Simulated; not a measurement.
# What CsPbF3 (Pm-3m) distorts into

Wanted: the energy along a soft mode of CsPbF3 (Pm-3m) and the structure at the end.

Calculated with an electronic-structure code; DFT PBEsol, scalar-relativistic, plane waves, PAW; PAW set soft_1.

This is a report of a sequence of runs, with most program output left out.

## 1. The structure

Symmetry: Pm-3m, No. 221, cubic system. The conventional cell has a = 4.814 Å, b = 4.814 Å, c = 4.814 Å, α = 90.00°, β = 90.00°, γ = 90.00°. Nearest to Cs lie 12 F at 3.40 Å. Nearest to Pb lie 6 F at 2.41 Å. Nearest to F lie 2 Pb at 2.41 Å and 4 Cs at 3.40 Å. Farther neighbours and most contacts between anions are not listed.

## 2. Response at finite wavevector

The cell comes from relaxations at this level that are not shown. Stability and thermal properties need the whole zone. Linear response on a 2×2×2 q mesh gives force constants as far as a supercell of that size would, and the tensors from the zone-centre run are typed in so that the long-range dipole term is interpolated apart.

Input file input.yaml:

```yaml
crystal:
  lattice:
    - [4.8142946559, 0.0, 0.0]
    - [0.0, 4.8142946559, 0.0]
    - [0.0, 0.0, 4.8142946559]
  atoms:
    - { symbol: Cs, position: [0.5, 0.5, 0.5] }
    - { symbol: Pb, position: [0.0, 0.0, 0.0] }
    - { symbol: F, position: [0.5, 0.0, 0.0] }
    - { symbol: F, position: [0.0, 0.5, 0.0] }
    - { symbol: F, position: [0.0, 0.0, 0.5] }
kpoints:
  mp_grid: { grid: [6, 6, 6] }
hamiltonian:
  xc: pbesol
  pseudopotentials: { kind: paw, paw: { folder: soft_1 }, xc_functional: pbe }
scf:
  occupations: { method: fixed }
output:
  eigenvalues: true
phonons:
  method: dfpt
  qmesh: [2, 2, 2]
  temperatures: { t_max: 1000, t_step: 50 }
  qpath:
    path:
      - [[0.0, 0.0, 0.0], [0.0, 0.5, 0.0], [0.5, 0.5, 0.0], [0.0, 0.0, 0.0], [0.5, 0.5, 0.5], [0.0, 0.5, 0.0]]
      - [[0.5, 0.5, 0.5], [0.5, 0.5, 0.0]]
    npoints: 10
  non_analytic_term:
    high_frequency_dielectric_tensor: [[3.0776, 0.0, 0.0], [0.0, 3.0776, 0.0], [0.0, 0.0, 3.0776]]
    born_effective_charges:
      - { species: Cs, tensor: [[1.3222, 0.0, 0.0], [0.0, 1.3222, 0.0], [0.0, 0.0, 1.3222]] }
      - { species: Pb, tensor: [[3.2897, 0.0, 0.0], [0.0, 3.2897, 0.0], [0.0, 0.0, 3.2897]] }
      - { species: F, tensor: [[-3.1733, 0.0, 0.0], [0.0, -0.7193, 0.0], [0.0, 0.0, -0.7193]] }
      - { species: F, tensor: [[-0.7193, 0.0, 0.0], [0.0, -3.1733, 0.0], [0.0, 0.0, -0.7193]] }
      - { species: F, tensor: [[-0.7193, 0.0, 0.0], [0.0, -0.7193, 0.0], [0.0, 0.0, -3.1733]] }
    source: "zone-centre run at this cell"
```

Launch:

```
$ dft run input.yaml --threads 4 --pin off --max-ram 10240MiB --backend cpu --events-out ev --progress --plain --runs-dir out
```

The job ended after 2 min (4 threads of Arm Neoverse V2, shared host; peak memory 0.91 GiB; 7.7 min of CPU time).

Numbers from this step:

| Quantity | Value |
| --- | --- |
| gap on the k-mesh | 2.626 eV |
| volume per atom | 22.32 Å³ |
| sum-rule residual before enforcement | 2.74e-5 eV/Å² |
| lowest frequency on the path | -68.31 cm⁻¹ |
| point group | m-3m |
| highest frequency on the path or at a solved wavevector | 422.6 cm⁻¹ |
| highest optical mode at the zone centre (no LO-TO term) | 169.8 cm⁻¹ |
| lowest optical zone-centre mode | -51.62 cm⁻¹ |
| lowest mode on the q mesh (acoustic modes at Γ apart) | -68.31 cm⁻¹ |

Frequencies (cm⁻¹) solved at each irreducible wavevector; negative means imaginary. Frequencies by wavevector, by row:

```csv
q in reciprocal lattice units,star,mode 1,mode 2,mode 3,mode 4,mode 13,mode 14,mode 15
0 0 0,1,-51.6,-51.6,-51.6,0,169.8,169.8,169.8
0 0 -0.5,3,6.1,6.1,17.1,17.1,167.8,167.8,385
0 -0.5 -0.5,3,-65.7,-34,-34,27,165.6,325.4,409.1
-0.5 -0.5 -0.5,1,-68.3,-68.3,-68.3,20.4,325.3,325.3,422.6
```

Interpolated from a 2×2×2 q mesh, with the LO-TO term (at Γ the limit along the path; where Γ stands inside the path, tables give the limit on arrival). The phonon branches at the labelled points (cm⁻¹):

```csv
point,branch 1,branch 2,branch 3,branch 4,branch 12,branch 13,branch 14,branch 15
Γ,-52,-52,-49,0,60,170,170,348
halfway,-37,-37,15,15,118,169,169,365
X,6,6,17,17,157,168,168,385
halfway,-54,-20,5,23,154,167,267,390
M,-66,-34,-34,27,156,166,325,409
halfway,-50,-16,-16,26,127,168,245,364
Γ,-52,-52,-49,0,60,170,170,348
halfway,-48,-48,-46,25,126,250,250,365
R,-68,-68,-68,20,130,325,325,423
halfway,-56,-51,-44,23,146,254,278,394
X,6,6,17,17,157,168,168,385
jump to R,-68,-68,-68,20,130,325,325,423
halfway,-67,-55,-55,22,143,264,325,411
M,-66,-34,-34,27,156,166,325,409
```

Symmetry leaves 4 wavevectors to solve. The lowest mode among them, the acoustic zeros apart, lies at q = (-0.5, -0.5, -0.5) and is imaginary, 68.3i cm⁻¹, so the energy falls along it.

## 3. The mode frozen in, largest atomic shift 0 Å

The mode followed lies at q = (0, -0.5, -0.5) with frequency 65.7i cm⁻¹, one of the unstable modes though not the softest. At small amplitude the distorted cell has space group no. 127 by a symmetry search on the positions. The undistorted cell that holds it gives the zero of energy on the same k mesh.

System of this step: CsPbF3. It takes space group Pm-3m (No. 221, cubic). Conventional cell: a = 4.814 Å, b = 4.814 Å, c = 4.814 Å, α = 90.00°, β = 90.00°, γ = 90.00°. Nearest to Cs lie 12 F at 3.40 Å. Pb has 6 F at 2.41 Å nearest. F has 2 Pb at 2.41 Å and 4 Cs at 3.40 Å nearest. F has 2 Pb at 2.41 Å and 4 Cs at 3.40 Å nearest. Farther neighbours and most contacts between anions are not listed.

Input file input.yaml:

```yaml
crystal:
  lattice:
    - [-4.8142946559, 0.0, 0.0]
    - [0.0, -4.8142946559, -4.8142946559]
    - [0.0, -4.8142946559, 4.8142946559]
  atoms:
    - { symbol: Cs, position: [0.5, 0.0, 0.5] }
    - { symbol: Cs, position: [0.5, 0.5, 0.0] }
    - { symbol: Pb, position: [0.0, 0.5, 0.5] }
    - { symbol: Pb, position: [0.0, 0.0, 0.0] }
    - { symbol: F, position: [0.5, 0.5, 0.5] }
    - { symbol: F, position: [0.5, 0.0, 0.0] }
    - { symbol: F, position: [0.0, 0.25, 0.25] }
    - { symbol: F, position: [0.0, 0.75, 0.75] }
    - { symbol: F, position: [0.0, 0.25, 0.75] }
    - { symbol: F, position: [0.0, 0.75, 0.25] }
kpoints:
  mp_grid: { grid: [6, 4, 4] }
hamiltonian:
  xc: pbesol
  pseudopotentials: { kind: paw, paw: { folder: soft_1 }, xc_functional: pbe }
scf:
  occupations: { method: gaussian, width: 0.02 }
output:
  forces: true
  stress: true
  eigenvalues: true
```

Wall time 4.4 s (4 threads); peak memory 0.71 GiB.

This step gave:

| Item | Value |
| --- | --- |
| pressure | 0.002787 GPa |
| energy from the undistorted cell | 0 meV/atom |

At this level the gap is 2.63 eV on the k-mesh of the self-consistent run, which can miss the band edges.

## 4. The mode frozen in, largest atomic shift 0.45 Å

The atoms are moved along the unstable eigenvector, the largest shift by 0.45 Å, with the cell fixed.

input.yaml, the sections that differ from step 3:

```yaml
crystal:
  lattice:
    - [-4.8142946559, 0.0, 0.0]
    - [0.0, -4.8142946559, -4.8142946559]
    - [0.0, -4.8142946559, 4.8142946559]
  atoms:
    - { symbol: Cs, position: [0.5, 0.0, 0.5] }
    - { symbol: Cs, position: [0.5, 0.5, 0.0] }
    - { symbol: Pb, position: [0.0, 0.5, 0.5] }
    - { symbol: Pb, position: [0.0, 0.0, 0.0] }
    - { symbol: F, position: [0.5, 0.5, 0.5] }
    - { symbol: F, position: [0.5, 0.0, 0.0] }
    - { symbol: F, position: [0.0, 0.2032641818, 0.2967358182] }
    - { symbol: F, position: [0.0, 0.7967358182, 0.7032641818] }
    - { symbol: F, position: [0.0, 0.2967358182, 0.7967358182] }
    - { symbol: F, position: [0.0, 0.7032641818, 0.2032641818] }
# kpoints, hamiltonian, scf, output: as in step 3
```

Elapsed: 4.1 s, on 4 threads; peak memory 0.72 GiB; 16 s of CPU time.

Numbers from this step:

| Item | Value |
| --- | --- |
| pressure | -0.6059 GPa |
| gap on the k-mesh | 2.931 eV |
| energy from the undistorted cell | -5.461 meV/atom |

The energy, extrapolated to zero smearing, is -5.46 meV/atom against the undistorted cell.

The run ends at a pressure of -0.61 GPa, with forces up to 0.010 eV/Å.

## 5. Energy along the mode, all amplitudes (two of the runs are shown above)

An imaginary frequency means negative curvature, so the energy should fall and then rise again as anharmonic terms take over.

Numbers from this step:

```
depth at the lowest point sampled  : 5.461 meV/atom
largest atomic shift at that point : 0.45 Å
```

Energy from the parent against largest atomic shift:

```csv
largest atomic shift (Å),energy from the parent (meV/atom)
0.000,0
0.040,-0.096
0.080,-0.378
0.140,-1.11
0.220,-2.51
0.320,-4.39
0.450,-5.46
0.600,-1.23
```

Displacement at unit largest shift by atom:

```csv
atom,x (Å),y (Å),z (Å),size
Cs1,0.00,0.00,0.00,0.00
Cs2,0.00,0.00,0.00,0.00
Pb3,0.00,0.00,0.00,0.00
Pb4,0.00,0.00,0.00,0.00
F5,0.00,0.00,0.00,0.00
F6,0.00,0.00,0.00,0.00
F7,0.00,0.00,1.00,1.00
F8,0.00,0.00,-1.00,1.00
F9,0.00,-1.00,0.00,1.00
F10,0.00,1.00,0.00,1.00
```

The lowest of the steps tried is at 0.45 Å, 5.46 meV/atom below the parent; the bottom of the well need not coincide with a step.

## 6. Relaxing from the distorted cell

Starting from the lowest point found, all atoms and the cell are let go, so that strain and other modes of the same symmetry can join in.

Edit input.yaml of step 4 so:

```diff
@@ -22,3 +22,3 @@
 scf:
-  occupations: { method: gaussian, width: 0.02 }
+  occupations: { method: fixed }
 output:
@@ -27 +27,10 @@
   eigenvalues: true
+  write_density: true
+  write_potential: true
+  elf: true
+  volumetric_format: npy
+relax:
+  adjacent_minimum: "off"
+  f_tol: 0.002
+  max_steps: 120
+  cell: { stress_tol: 0.03 }
```

Wall time 33 s (4 threads); peak memory 0.76 GiB.

The steps of the relaxation:

```csv
step,energy less that of the first step (eV),largest force component (eV/Å),pressure (GPa),volume (Å³)
1,0.0000,0.0101,-0.61,223.17
2,-0.0202,0.0192,0.36,218.22
3,-0.0211,0.0106,0.03,219.52
4,-0.0216,0.0038,-0.02,219.51
5,-0.0218,0.0007,0.00,219.36
6*,-0.0180,0.0007,-0.04,219.36
7,-0.0184,0.0000,0.00,219.08
8*,-0.0181,0.0000,0.00,219.08
```

Relaxation steps marked * repeat the geometry before them on a plane-wave basis chosen anew for their cell, so energy and pressure can jump there.

The run keeps the 16 symmetry operations that it works with, so distortions that break them were not tested.

```csv
cell as run,before,after,change
a (Å),4.814,4.855,+0.8 %
b (Å),6.808,6.717,-1.3 %
c (Å),6.808,6.717,-1.3 %
volume (Å³/atom),22.32,21.91,-1.8 %
```

The atoms that moved most (Å, as changes of fractional coordinates times the final cell):

```csv
atom,dx,dy,dz,length
F10,0.000,0.051,0.000,0.051
F8,0.000,0.000,-0.051,0.051
F9,0.000,-0.051,0.000,0.051
F7,0.000,0.000,0.051,0.051
```

Numbers from this step:

- pressure: -0.002283 GPa
- gap on the k-mesh: 2.857 eV
- volume per atom: 21.91 Å³

Electrostatic potential energy in the ac plane at fractional y = 0.000, with atoms of Cs and Pb and F within 0.2 Å of it. With pseudopotentials it is smooth inside the atoms' cores, unlike the true potential.

Values in eV, 19 rows by 14 columns, each cell a mean:
```
-31 -35 -27  -2   7  -7 -31 -34 -24   4   4 -12 -34 -33
-34 -30 -13   2   8   7  -4  -9   1   9   6  -3 -22 -33
-14  -8   1   6   9  10  10  10  10   9   8   4  -2 -11
  4   5   6   8   9   9  10  10  10   9   9   7   6   4
  8   8   9   9   8   8   8   8   8   8   9   9   9   8
 10  10   9   8   7   5   3   2   3   6   8   9  10  10
 10  10   9   7   3  -5 -11 -12  -9  -1   5   8  10  10
 10  10   8   5  -4 -15 -18 -18 -18 -11   1   7   9  10
 10   9   8   3 -10 -18 -18 -17 -18 -17  -4   6   9  10
 10   9   8   2 -12 -19 -17 -16 -18 -17  -5   5   9  10
 10  10   8   4  -7 -18 -18 -18 -19 -14  -1   6   9  10
 10  10   9   6   0 -10 -15 -16 -14  -5   4   8   9  10
 10  10   9   8   6   2  -2  -4  -1   4   7   9  10  10
  9   9   9   9   8   7   6   6   6   7   8   9   9   9
  7   7   8   8   9   9   9   9   9   9   9   8   7   7
 -3   0   4   7   9  10  10  10  10   9   8   6   2  -2
-29 -21  -6   4   8   9   5   3   8   9   7   1 -13 -26
-34 -35 -22   0   7   0 -21 -26 -13   7   5  -8 -30 -35
-29 -34 -29  -4   6 -13 -34 -36 -29   1   3 -15 -34 -31
```
Columns run along a (4.9 Å; values clipped at the 3rd and 97th percentile), rows up along c (6.7 Å). Atoms in or near the plane, at fractional coordinates: Cs at (0.50, 0.50), Pb at (0.00, 0.00), F at (0.50, 0.00).

ELF in the ac plane at fractional y = 0.000, with atoms of Cs and Pb and F within 0.2 Å of it. It is the smooth field of the valence electrons, not physical close to the nuclei.

Values, 19 rows by 14 columns, each cell a mean:
```
0.04 0.20 0.43 0.25 0.26 0.73 0.74 0.70 0.78 0.55 0.17 0.37 0.37 0.09
0.33 0.43 0.43 0.21 0.17 0.58 0.77 0.79 0.72 0.38 0.13 0.32 0.46 0.38
0.43 0.40 0.31 0.14 0.08 0.28 0.48 0.53 0.42 0.16 0.08 0.22 0.36 0.42
0.19 0.18 0.13 0.05 0.03 0.05 0.09 0.10 0.07 0.03 0.03 0.08 0.15 0.19
0.07 0.06 0.04 0.02 0.02 0.06 0.10 0.11 0.09 0.04 0.02 0.02 0.05 0.07
0.10 0.07 0.03 0.04 0.23 0.54 0.67 0.70 0.63 0.41 0.11 0.03 0.04 0.08
0.10 0.05 0.03 0.19 0.63 0.84 0.88 0.88 0.87 0.78 0.43 0.08 0.03 0.07
0.04 0.02 0.08 0.46 0.83 0.88 0.81 0.77 0.85 0.88 0.72 0.25 0.03 0.03
0.01 0.02 0.17 0.66 0.88 0.82 0.45 0.28 0.64 0.88 0.83 0.44 0.06 0.01
0.01 0.02 0.20 0.70 0.88 0.78 0.29 0.11 0.53 0.87 0.84 0.49 0.07 0.01
0.02 0.02 0.11 0.56 0.86 0.86 0.69 0.60 0.78 0.89 0.79 0.34 0.04 0.02
0.07 0.04 0.04 0.30 0.75 0.87 0.88 0.87 0.88 0.85 0.57 0.14 0.03 0.05
0.11 0.06 0.03 0.08 0.41 0.72 0.81 0.82 0.78 0.61 0.23 0.04 0.04 0.09
0.08 0.06 0.03 0.02 0.07 0.23 0.33 0.36 0.30 0.15 0.04 0.02 0.04 0.07
0.11 0.10 0.07 0.03 0.02 0.02 0.03 0.03 0.03 0.02 0.02 0.04 0.08 0.10
0.34 0.31 0.23 0.10 0.05 0.15 0.28 0.32 0.24 0.09 0.06 0.16 0.27 0.33
0.43 0.46 0.39 0.19 0.13 0.47 0.68 0.72 0.62 0.28 0.11 0.28 0.44 0.45
0.14 0.31 0.44 0.24 0.22 0.69 0.78 0.77 0.78 0.49 0.15 0.35 0.42 0.21
0.02 0.13 0.40 0.26 0.28 0.75 0.67 0.57 0.75 0.59 0.18 0.37 0.31 0.04
```
Columns run along a (4.9 Å), rows up along c (6.7 Å). Atoms in or near the plane, at fractional coordinates: Cs at (0.50, 0.50), Pb at (0.00, 0.00), F at (0.50, 0.00).

Valence density in the ac plane at fractional y = 0.000, with atoms of Cs and Pb and F within 0.2 Å of it. It is the smooth field of the valence electrons, not physical close to the nuclei.

Values in e/Å³, 19 rows by 14 columns, each cell a mean:
```
 6  4  2  0  0  2  6  8  4  1  0  1  3  5
 3  2  1  0  0  1  1  2  1  0  0  0  1  3
 1  1  0  0  0  0  0  0  0  0  0  0  0  1
 0  0  0  0  0  0  0  0  0  0  0  0  0  0
 0  0  0  0  0  0  0  0  0  0  0  0  0  0
 0  0  0  0  0  0  0  0  0  0  0  0  0  0
 0  0  0  0  0  0  1  1  1  0  0  0  0  0
 0  0  0  0  0  1  1  1  1  1  0  0  0  0
 0  0  0  0  1  1  0  0  1  1  0  0  0  0
 0  0  0  0  1  1  0  0  1  1  1  0  0  0
 0  0  0  0  1  1  1  1  1  1  0  0  0  0
 0  0  0  0  0  1  1  1  1  1  0  0  0  0
 0  0  0  0  0  0  0  0  0  0  0  0  0  0
 0  0  0  0  0  0  0  0  0  0  0  0  0  0
 0  0  0  0  0  0  0  0  0  0  0  0  0  0
 0  0  0  0  0  0  0  0  0  0  0  0  0  0
 2  1  1  0  0  0  1  1  1  0  0  0  1  2
 5  3  1  0  0  1  4  5  2  1  0  1  2  4
 7  5  2  1  0  2  9 12  5  1  0  1  3  6
```
Columns run along a (4.9 Å), rows up along c (6.7 Å). Atoms in or near the plane, at fractional coordinates: Cs at (0.50, 0.50), Pb at (0.00, 0.00), F at (0.50, 0.00).

The distorted start has space group P4/mbm; the relaxation ends in P4/mbm.

## 7. The new phase in its own primitive cell

The relaxed structure is symmetrised, reduced to its primitive cell and relaxed tightly, as its phonons need.

Input file input.yaml:

```yaml
crystal:
  lattice:
    - [6.7174159541, 0.0, 0.0]
    - [0.0, 6.7174159541, 0.0]
    - [0.0, 0.0, 4.8550860292]
  atoms:
    - { symbol: Cs, position: [0.0, 0.5, 0.5] }
    - { symbol: Cs, position: [0.5, 0.0, 0.5] }
    - { symbol: Pb, position: [0.5, 0.5, 0.0] }
    - { symbol: Pb, position: [0.0, 0.0, 0.0] }
    - { symbol: F, position: [0.5, 0.5, 0.5] }
    - { symbol: F, position: [0.0, 0.0, 0.5] }
    - { symbol: F, position: [0.1978997408, 0.3021002592, 0.0] }
    - { symbol: F, position: [0.8021002592, 0.6978997408, 0.0] }
    - { symbol: F, position: [0.3021002592, 0.8021002592, 0.0] }
    - { symbol: F, position: [0.6978997408, 0.1978997408, 0.0] }
kpoints:
  mp_grid: { grid: [4, 4, 6] }
hamiltonian:
  xc: pbesol
  pseudopotentials: { kind: paw, paw: { folder: soft_1 }, xc_functional: pbe }
scf:
  occupations: { method: fixed }
output:
  forces: true
  stress: true
  eigenvalues: true
relax:
  adjacent_minimum: "off"
  f_tol: 0.001
  max_steps: 60
  cell: { stress_tol: 0.01 }
```

Wall time 9.5 s (4 threads); peak memory 0.74 GiB; 37 s of CPU time.

Little changed from the start: no atom moved by 0.005 Å and no cell edge by 0.1 %.

This step gave:

```
direct gap on mesh : 2.857 eV
```

The largest force component left is 0.032 meV/Å and the pressure is -0.002 GPa, within the tolerances set. The cell now holds 21.91 Å³/atom.

[end of part 1 of 2]

[Logs are printed without paths, hosts, clocks, repeated set-up lines and the standing remarks that a program may print on its own settings, such as how far it seeks lower states.]

[Hosts, paths, dates, database ids (printed as entryN), source tags and the programs' standing remarks are cut or masked in the printed files.]
